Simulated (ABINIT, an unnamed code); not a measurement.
# Rb (Im-3m): phonons and their coupling to the electrons, part 2 of 6

How strong is the electron-phonon coupling in Rb (Im-3m)?

ABINIT 10.8.3; DFT PBE, scalar-relativistic, plane waves, PseudoDojo norm-conserving pseudopotentials.

So far. Step 3 (Relaxation): The volume changes by +3.9 % in this run and stands +3.9 % from the first cell. Step 4 (Self-consistent run for the response): The cell stands at -0.23 GPa: the relaxation ran with a smoothed and higher cutoff, and the difference is a stress of the finite basis. The relaxed cell has a = 5.677 Å (conventional setting).

The database entry behind the starting cell lists a temperature near 78 K, so it need not match the best structure at ambient conditions.

### Step 5. Linear response at Γ

At q = 0 one unit cell holds all displacements. The response is solved for single atoms along the cell's directions, and symmetry skips those that follow from others. The crystal is treated as a metal, which screens a static field, so no field response is asked.

dfpt_gamma.abi reads:

```

# common to the responses
getwfk_filepath "gso_WFK"
kptopt 2
nqpt 1
qpt 0.0 0.0 0.0
asr 0
chneut 0

# displacements
rfphon 1
rfatpol 1 1
rfdir 1 1 1
tolvrs 1.0d-10
prtwf 0
prtpot 1

# basis, mesh and filling
ecut 20.0
ngkpt 8 8 8
nshiftk 1
shiftk 0.0 0.0 0.0
istwfk *1
occopt 7
tsmear 0.01
nband 10
nstep 100
diemac 1000000.0
prtebands 0
prtgsr 0

# cell and atoms
acell 9.290120454 9.290120454 9.290120454
rprim 
    -0.5773502692 0.5773502692 0.5773502692
    0.5773502692 -0.5773502692 0.5773502692
    0.5773502692 0.5773502692 -0.5773502692
ntypat 1
znucl 37
natom 1
typat 1
xred 
    0.0 0.0 0.0
pp_dirpath "./pseudo"
pseudos "Rb.upf"
```

The run is started by

```
> OMP_NUM_THREADS=1 mpirun -n 4 abinit dfpt_gamma.abi > dfpt_gamma.log
```

Numbers of over 12 decimals in the logs are rounded to 6 here.

dfpt_gamma.abo, the main output file:

```text
[banners, grids, parts of the stress and lines that vanish by symmetry left out]
- input  file    -> dfpt_gamma.abi
- output file    -> dfpt_gamma.abo
- root for input  files -> dfpt_gammai
- root for output files -> dfpt_gammao

 Symmetries : space group Im -3 m (#229); Bravais cI (body-center cubic)
================================================================================
 Values of the parameters that define the memory need of the present run (RF).
     intxc =       0      iscf =       7    lmnmax =       7     lnmax =       7
     mgfft =      40  mpssoang =       4    mqgrid =    3001     natom =       1
  nloc_mem =       1    nspden =       1   nspinor =       1    nsppol =       1
      nsym =      48    n1xccc =    2501    ntypat =       1    occopt =       7
   xclevel =       2
-    mband =          10        mffmem =           1         mkmem =          65
-   mkqmem =          65        mk1mem =          65           mpw =        2659
      nfft =       64000          nkpt =         260
- my_mband =          10
================================================================================
================================================================================

--------------------------------------------------------------------------------
------------- Echo of variables that govern the present computation ------------
--------------------------------------------------------------------------------
-
- outvars: echo of selected default values
-   iomode0 =  0 , fftalg0 =312 , wfoptalg0 =  0
-
- outvars: echo of global parameters not present in the input file
-  max_nthreads =    1
-
 -outvars: echo values of preprocessed input variables --------
            acell      9.2901204540E+00  9.2901204540E+00  9.2901204540E+00 Bohr
              amu      8.54678000E+01
              asr           0
           chneut           0
             ecut      2.00000000E+01 Hartree
-          fftalg         312
           istwfk        1    0    0    0    1    0    0    0    0    0
                         0    0    0    0    0    0    0    0    0    0
                         0    0    0    0    0    0    0    0    0    1
                         0    0    0    1    0    0    0    0    0    0
                         0    0    0    0    0    0    0    0    0    0
                       outvar_i_n : Printing only first  50 k-points.
              ixc     -101130
              kpt      0.00000000E+00  0.00000000E+00  0.00000000E+00
                       1.25000000E-01  0.00000000E+00  0.00000000E+00
                       2.50000000E-01  0.00000000E+00  0.00000000E+00
                       3.75000000E-01  0.00000000E+00  0.00000000E+00
                       [...]
                       outvar_i_n : Printing only first  50 k-points.
           kptopt           2
         kptrlatt        8    0    0      0    8    0      0    0    8
          kptrlen      7.43209636E+01
P           mkmem          65
P          mkqmem          65
P          mk1mem          65
            natom           1
            nband          10
           nbdbuf           2
            ngfft          40      40      40
             nkpt         260
             nqpt           1
            nstep         100
             nsym          48
           ntypat           1
              occ      2.000000  2.000000  2.000000  2.000000  1.000000  0.000000
                       0.000000  0.000000  0.000000  0.000000
                       2.000000  2.000000  2.000000  2.000000  1.000000  0.000000
                       0.000000  0.000000  0.000000  0.000000
                       [...]
                       prtocc : prtvol=0, do not print more k-points.
           occopt           7
        optdriver           1
        prtebands           0
           prtgsr           0
           prtpot           1
            prtwf           0
           rfphon           1
            rprim     -5.7735026920E-01  5.7735026920E-01  5.7735026920E-01
                       5.7735026920E-01 -5.7735026920E-01  5.7735026920E-01
                       5.7735026920E-01  5.7735026920E-01 -5.7735026920E-01
          spgroup         229
           symrel      1  0  0   0  1  0   0  0  1      -1  0  0   0 -1  0   0  0 -1
                      -1 -1 -1   0  0  1   0  1  0       1  1  1   0  0 -1   0 -1  0
                       0  1  0   1  0  0  -1 -1 -1       0 -1  0  -1  0  0   1  1  1
                       0  0  1  -1 -1 -1   1  0  0       0  0 -1   1  1  1  -1  0  0
                       [...]
           tolvrs      1.00000000E-10
            typat      1
              wtk        0.00195    0.00391    0.00391    0.00391    0.00195    0.00391
                         0.00391    0.00391    0.00391    0.00391    0.00391    0.00391
                         0.00391    0.00391    0.00391    0.00391    0.00391    0.00391
                         0.00391    0.00391    0.00391    0.00391    0.00391    0.00391
                       [...]
                       outvars : Printing only first  50 k-points.
            znucl       37.00000

================================================================================

 chkinp: Checking input parameters for consistency.

================================================================================
== DATASET  1 ==================================================================
-   mpi_nproc: 4, omp_nthreads: 1 (-1 if OMP is not activated)

--- !DatasetInfo
iteration_state: {dtset: 1, }
dimensions: {natom: 1, nkpt: 260, mband: 10, nsppol: 1, nspinor: 1, nspden: 1, mpw: 2659, }
cutoff_energies: {ecut:  20.0, pawecutdg:  -1.0, }
electrons: {nelect:   9.00000000E+00, charge:   0.00000000E+00, occopt:   7.00000000E+00, tsmear:   1.00000000E-02, }
meta: {optdriver: 1, rfphon: 1, }
...

 mkfilename: getwfk from: gso_WFK

 Real(R)+Recip(G) space primitive vectors, cartesian coordinates (Bohr,Bohr^-1):
 R(1)= -5.3636535  5.3636535  5.3636535  G(1)=  0.0000000  0.0932200  0.0932200
 R(2)=  5.3636535 -5.3636535  5.3636535  G(2)=  0.0932200  0.0000000  0.0932200
 R(3)=  5.3636535  5.3636535 -5.3636535  G(3)=  0.0932200  0.0932200  0.0000000
 Unit cell volume ucvol=  6.1722306E+02 bohr^3
 Angles (23,13,12)=  1.09471221E+02  1.09471221E+02  1.09471221E+02 degrees
 setup1 : take into account q-point for computing boxcut.

 getcut: wavevector=  0.0000  0.0000  0.0000  ngfft=  40  40  40
         ecut(hartree)=     20.000   => boxcut(ratio)=   2.14008

--- Pseudopotential description ------------------------------------------------
- pspini: atom type   1  psp file is ./pseudo/Rb.upf

   3.05146072E+02                                ecore*ucvol(ha*bohr**3)
--------------------------------------------------------------------------------

 ==>  initialize data related to q vector <==

 The list of irreducible perturbations for this q vector is:
    1)    idir= 1    ipert=   1

================================================================================

 The perturbation idir=   2  ipert=   1 is
 symmetric of a previously calculated perturbation.
 So, its SCF calculation is not needed.

 The perturbation idir=   3  ipert=   1 is
 symmetric of a previously calculated perturbation.
 So, its SCF calculation is not needed.

--------------------------------------------------------------------------------
 Perturbation wavevector (in red.coord.)   0.000000  0.000000  0.000000
 Perturbation : displacement of atom   1   along direction   1
 Found     6 symmetries that leave the perturbation invariant.
 symkpt : the number of k-points, thanks to the symmetries,
 is reduced to    65 .

--------------------------------------------------------------------------------

--------------------------------------------------------------------------------

 dfpt_looppert : total number of electrons, from k and k+q
  fully or partially occupied states are    9.000000E+00 and    9.000000E+00.
 Initialisation of the first-order wave-functions :
  ireadwf=   0

--- !BeginCycle
iteration_state: {dtset: 1, }
solver: {iscf: 7, nstep: 100, nline: 4, wfoptalg: 0, }
tolerances: {tolvrs: 1.00E-10, }
...

     iter   2DEtotal(Ha)        deltaE(Ha) residm    vres2
-ETOT  1  0.957497     -1.588E+03 4.724E+00 1.267E+03
 ETOT  2  4.50868100563468E-02 -9.124E-01 1.656E-02 7.845E+01
 ETOT  3  2.39092049221767E-03 -4.270E-02 2.153E-04 3.571E+00
 ETOT  4  1.18482315684787E-04 -2.272E-03 2.305E-05 6.431E-01
 ETOT  5  3.17010695027875E-05 -8.678E-05 6.484E-06 6.050E-02
 ETOT  6  2.33102598770074E-05 -8.391E-06 8.455E-07 5.287E-04
 ETOT  7  2.32374862036977E-05 -7.277E-08 8.790E-09 1.585E-05
 ETOT  8  2.32362497456506E-05 -1.236E-09 2.100E-10 7.198E-07
 ETOT  9  2.32360166876333E-05 -2.331E-10 7.800E-12 4.184E-09
 ETOT 10  2.32360280563171E-05  1.137E-11 5.237E-13 3.787E-11

 At SCF step   10       vres2   =  3.79E-11 < tolvrs=  1.00E-10 =>converged.
================================================================================

 ----iterations are completed or convergence reached----

 Mean square residual over all n,k,spin=   82.707E-16; max=  52.371E-14

 Thirteen components of 2nd-order total energy (hartree) are
 1,2,3: 0th-order hamiltonian combined with 1st-order wavefunctions
     kin0=   1.14033731E+03 eigvalue=   2.42567628E+02  local=  -6.35029675E+02
 4,5,6: 1st-order hamiltonian combined with 1st and 0th-order wfs
 loc psp =  -1.26164715E+03  Hartree=   4.47122639E+02     xc=  -1.31054945E+02
 note that "loc psp" includes a xc core correction that could be resolved
 7,8,9: eventually, occupation + non-local contributions
    edocc=   1.06605908E+02     enl0=   4.17913698E+02   enl1=  -1.91527799E+03
 1-9 gives the relaxation energy (to be shifted if some occ is /=2.0)
   erelax=  -1.58846257E+03
 10,11,12 Non-relaxation  contributions : frozen-wavefunctions and Ewald
 fr.local=   6.62144460E+02 fr.nonlo=   9.57638908E+02  Ewald=   0.00000000E+00
 13,14 Frozen wf xc core corrections (1) and (2)
 frxc 1  =  -2.33351969E+02  frxc 2 =   2.02031193E+02
 Resulting in :
 2DEtotal=    0.2323602806E-04 Ha. Also 2DEtotal=    0.632284534263E-03 eV
    (2DErelax=   -1.5884625685E+03 Ha. 2DEnonrelax=    1.5884625917E+03 Ha)
    (  non-var. 2DEtotal :    2.4064357177E-05 Ha)

================================================================================

 ---- first-order wavefunction calculations are completed ----

 ==> Compute Derivative Database <==

  2nd-order matrix (non-cartesian coordinates, masses not included,
   asr not included )
     j1       j2             matrix element
  dir pert dir pert     real part     imaginary part

   1    1   1    1         0.0000240544         0.0000000000
   1    1   2    1        -0.0000080181         0.0000000000
   1    1   3    1        -0.0000080181         0.0000000000
   1    1   2    3         0.0000000000         0.0000000000
   1    1   3    3         0.0000000000         0.0000000000

   2    1   1    1        -0.0000080181         0.0000000000
   2    1   2    1         0.0000240544         0.0000000000
   2    1   3    1        -0.0000080181         0.0000000000
   2    1   1    3         0.0000000000         0.0000000000
   2    1   3    3         0.0000000000         0.0000000000

   3    1   1    1        -0.0000080181         0.0000000000
   3    1   2    1        -0.0000080181         0.0000000000
   3    1   3    1         0.0000240544         0.0000000000
   3    1   1    3         0.0000000000         0.0000000000
   3    1   2    3         0.0000000000         0.0000000000

   1    3   2    1         0.0000000000         0.0000000000
   1    3   3    1         0.0000000000         0.0000000000

   2    3   1    1         0.0000000000         0.0000000000
   2    3   3    1         0.0000000000         0.0000000000

   3    3   1    1         0.0000000000         0.0000000000
   3    3   2    1         0.0000000000         0.0000000000

  Dynamical matrix, in cartesian coordinates,
   if specified in the inputs, asr has been imposed
     j1       j2             matrix element
  dir pert dir pert     real part    imaginary part

   1    1   1    1         0.0000002787         0.0000000000
   1    1   2    1         0.0000000000         0.0000000000
   1    1   3    1        -0.0000000000         0.0000000000

   2    1   1    1        -0.0000000000         0.0000000000
   2    1   2    1         0.0000002787         0.0000000000
   2    1   3    1        -0.0000000000         0.0000000000

   3    1   1    1         0.0000000000         0.0000000000
   3    1   2    1        -0.0000000000         0.0000000000
   3    1   3    1         0.0000002787         0.0000000000

  Phonon wavevector (reduced coordinates) :  0.00000  0.00000  0.00000
 Phonon energies in Hartree :
   1.337505E-06  1.337505E-06  1.337506E-06
 Phonon frequencies in cm-1    :
-  2.935483E-01  2.935484E-01  2.935486E-01

== END DATASET(S) ==============================================================
================================================================================

 -outvars: echo values of variables after computation
            acell      9.2901204540E+00  9.2901204540E+00  9.2901204540E+00 Bohr
           etotal      2.3236028056E-05
            fcart      0.0000000000E+00  0.0000000000E+00  0.0000000000E+00
           strten      0.0000000000E+00  0.0000000000E+00  0.0000000000E+00
================================================================================
```

Hardware: 4 MPI ranks of AMD EPYC 7R43, shared host.

With one atom there are acoustic modes alone, which should vanish; they come out at 0.29 cm⁻¹ in size, the error that the sum rule removes later.

### Step 6. Linear response on the mesh

Linear response treats each wavevector of the 4×4×4 mesh in the unit cell; the first-order potentials are kept for the electron-phonon matrix elements.

dfpt_q.abi reads:

```
ndtset 7

# wavevectors
qpt1 0.25 0.0 0.0
qpt2 0.5 0.0 0.0
qpt3 0.25 0.25 0.0
qpt4 0.25 0.25 0.25
qpt5 -0.25 0.25 0.25
qpt6 0.5 0.5 0.25
qpt7 0.5 0.5 0.5

# displacements
getwfk_filepath "gso_WFK"
getwfq_filepath "gso_WFK"
kptopt 3
nqpt 1
rfphon 1
rfatpol 1 1
rfdir 1 1 1
tolvrs 1.0d-10
prtwf 0
prtpot 1

# basis, mesh and filling
ecut 20.0
ngkpt 8 8 8
nshiftk 1
shiftk 0.0 0.0 0.0
istwfk *1
occopt 7
tsmear 0.01
nband 10
nstep 100
diemac 1000000.0
prtebands 0
prtgsr 0

# cell and atoms
acell 9.290120454 9.290120454 9.290120454
rprim 
    -0.5773502692 0.5773502692 0.5773502692
    0.5773502692 -0.5773502692 0.5773502692
    0.5773502692 0.5773502692 -0.5773502692
ntypat 1
znucl 37
natom 1
typat 1
xred 
    0.0 0.0 0.0
pp_dirpath "./pseudo"
pseudos "Rb.upf"
```

The run is started by

```
> OMP_NUM_THREADS=1 mpirun -n 4 abinit dfpt_q.abi > dfpt_q.log
```

dfpt_q.abo, the main output file:

```text
[banners, grids, parts of the stress and lines that vanish by symmetry left out]
- input  file    -> dfpt_q.abi
- output file    -> dfpt_q.abo
- root for input  files -> dfpt_qi
[...]
DATASET    1 : space group Im -3 m (#229); Bravais cI (body-center cubic)
[...]
nfft =       64000          nkpt =         512
[...]
DATASET    2 : space group Im -3 m (#229); Bravais cI (body-center cubic)
[...]
nfft =       64000          nkpt =         512
[...]
DATASET    3 : space group Im -3 m (#229); Bravais cI (body-center cubic)
[...]
nfft =       64000          nkpt =         512
[...]
DATASET    4 : space group Im -3 m (#229); Bravais cI (body-center cubic)
[...]
nfft =       64000          nkpt =         512
[...]
DATASET    5 : space group Im -3 m (#229); Bravais cI (body-center cubic)
[...]
nfft =       64000          nkpt =         512
[...]
DATASET    6 : space group Im -3 m (#229); Bravais cI (body-center cubic)
[...]
nfft =       64000          nkpt =         512
[...]
DATASET    7 : space group Im -3 m (#229); Bravais cI (body-center cubic)
[...]
nfft =       64000          nkpt =         512
[...]
== DATASET  1 ==================================================================
[...]
cutoff_energies: {ecut:  20.0, pawecutdg:  -1.0, }
[...]
Perturbation : displacement of atom   1   along direction   1
[...]
-ETOT  1   1.683879     -1.678E+03 4.736E+00 1.699E+04
 ETOT  2  0.462398     -1.221E+00 5.074E-02 5.584E+03
 ETOT  3  0.271110     -1.913E-01 5.419E-04 7.287E+02
 ETOT  4  0.251281     -1.983E-02 9.254E-05 2.065E+02
 ETOT  5  0.244260     -7.021E-03 2.105E-05 1.365E+00
[...]
At SCF step   16       vres2   =  4.32E-11 < tolvrs=  1.00E-10 =>converged.
[...]
Perturbation : displacement of atom   1   along direction   2
[...]
-ETOT  1   1.012600     -1.591E+03 4.727E+00 1.322E+03
[...]
At SCF step   13       vres2   =  5.64E-11 < tolvrs=  1.00E-10 =>converged.
[...]
Phonon wavevector (reduced coordinates) :  0.25000  0.00000  0.00000
 Phonon energies in Hartree :
[...]
Phonon frequencies in cm-1    :
-  6.594920E+00  2.104203E+01  3.302787E+01
[...]
== DATASET  2 ==================================================================
[...]
cutoff_energies: {ecut:  20.0, pawecutdg:  -1.0, }
[...]
Perturbation : displacement of atom   1   along direction   1
[...]
-ETOT  1   1.506767     -1.674E+03 4.727E+00 1.785E+03
[...]
At SCF step   13       vres2   =  5.80E-11 < tolvrs=  1.00E-10 =>converged.
[...]
Perturbation : displacement of atom   1   along direction   2
[...]
-ETOT  1   1.071653     -1.595E+03 4.729E+00 1.286E+03
[...]
At SCF step   13       vres2   =  5.67E-11 < tolvrs=  1.00E-10 =>converged.
[...]
Phonon wavevector (reduced coordinates) :  0.50000  0.00000  0.00000
 Phonon energies in Hartree :
[...]
Phonon frequencies in cm-1    :
-  9.065661E+00  2.990592E+01  4.724934E+01
[...]
== DATASET  3 ==================================================================
[...]
cutoff_energies: {ecut:  20.0, pawecutdg:  -1.0, }
[...]
Perturbation : displacement of atom   1   along direction   1
[...]
-ETOT  1   1.240564     -1.632E+03 4.734E+00 1.544E+03
[...]
Perturbation : displacement of atom   1   along direction   3
[...]
-ETOT  1   1.074914     -1.595E+03 4.731E+00 1.296E+03
[...]
Phonon wavevector (reduced coordinates) :  0.25000  0.25000  0.00000
 Phonon energies in Hartree :
[...]
Phonon frequencies in cm-1    :
-  1.802284E+01  3.296591E+01  4.326847E+01
[...]
== DATASET  4 ==================================================================
[...]
cutoff_energies: {ecut:  20.0, pawecutdg:  -1.0, }
[...]
Perturbation : displacement of atom   1   along direction   1
[...]
-ETOT  1   1.239244     -1.635E+03 4.729E+00 1.291E+03
[...]
Phonon wavevector (reduced coordinates) :  0.25000  0.25000  0.25000
 Phonon energies in Hartree :
[...]
Phonon frequencies in cm-1    :
-  3.522381E+01  3.522381E+01  3.522381E+01
[...]
== DATASET  5 ==================================================================
[...]
cutoff_energies: {ecut:  20.0, pawecutdg:  -1.0, }
[...]
Perturbation : displacement of atom   1   along direction   1
[...]
-ETOT  1   1.299554     -1.635E+03 4.735E+00 2.470E+03
[...]
Phonon wavevector (reduced coordinates) : -0.25000  0.25000  0.25000
 Phonon energies in Hartree :
[...]
Phonon frequencies in cm-1    :
-  3.038834E+01  3.038834E+01  3.323727E+01
[...]
== DATASET  6 ==================================================================
[...]
cutoff_energies: {ecut:  20.0, pawecutdg:  -1.0, }
[...]
Perturbation : displacement of atom   1   along direction   1
[...]
-ETOT  1   1.467586     -1.652E+03 4.731E+00 1.365E+03
[...]
Perturbation : displacement of atom   1   along direction   3
[...]
-ETOT  1   1.242817     -1.617E+03 4.734E+00 1.305E+03
[...]
At SCF step   14       vres2   =  5.34E-11 < tolvrs=  1.00E-10 =>converged.
[...]
Phonon wavevector (reduced coordinates) :  0.50000  0.50000  0.25000
 Phonon energies in Hartree :
[...]
Phonon frequencies in cm-1    :
-  3.054915E+01  3.761912E+01  4.547961E+01
[...]
== DATASET  7 ==================================================================
[...]
cutoff_energies: {ecut:  20.0, pawecutdg:  -1.0, }
[...]
Perturbation : displacement of atom   1   along direction   1
[...]
-ETOT  1   1.516047     -1.634E+03 4.733E+00 1.276E+03
[...]
ETOT 10  0.543166     -1.683E-11 1.227E-12 2.095E-09
 ETOT 11  0.543166      6.821E-13 3.039E-14 8.646E-11
 At SCF step   11       vres2   =  8.65E-11 < tolvrs=  1.00E-10 =>converged.
[...]
Phonon wavevector (reduced coordinates) :  0.50000  0.50000  0.50000
 Phonon energies in Hartree :
[...]
Phonon frequencies in cm-1    :
-  4.411105E+01  4.411105E+01  4.411105E+01
[...]
fcart7     0.0000000000E+00  0.0000000000E+00  0.0000000000E+00
       
================================================================================
```

Numbers from this step:

* lowest mode on the q mesh (acoustic ones at the zone centre apart): 6.59 cm⁻¹

Frequencies (cm⁻¹) before the sum rule at the irreducible wavevectors but Γ, which is solved apart; negative means imaginary. Frequencies by wavevector:

```csv
q (fractions),star,mode 1,mode 2,mode 3
0.25 0 0,12,6.59,21.04,33.03
0.5 0 0,6,9.07,29.91,47.25
0.25 0.25 0,24,18.02,32.97,43.27
0.25 0.25 0.25,2,35.22,35.22,35.22
-0.25 0.25 0.25,6,30.39,30.39,33.24
0.5 0.5 0.25,12,30.55,37.62,45.48
0.5 0.5 0.5,1,44.11,44.11,44.11
```

[end of part 2 of 6]

[Host names and launcher messages were left out of these logs when they were recorded.]

[Logs are printed without paths, hosts, clocks, repeated set-up lines and the standing remarks that a program may print on its own settings, such as how far it seeks lower states.]

[Hosts, paths, dates, database ids (printed as entryN), source tags and the programs' standing remarks are cut or masked in the printed files.]
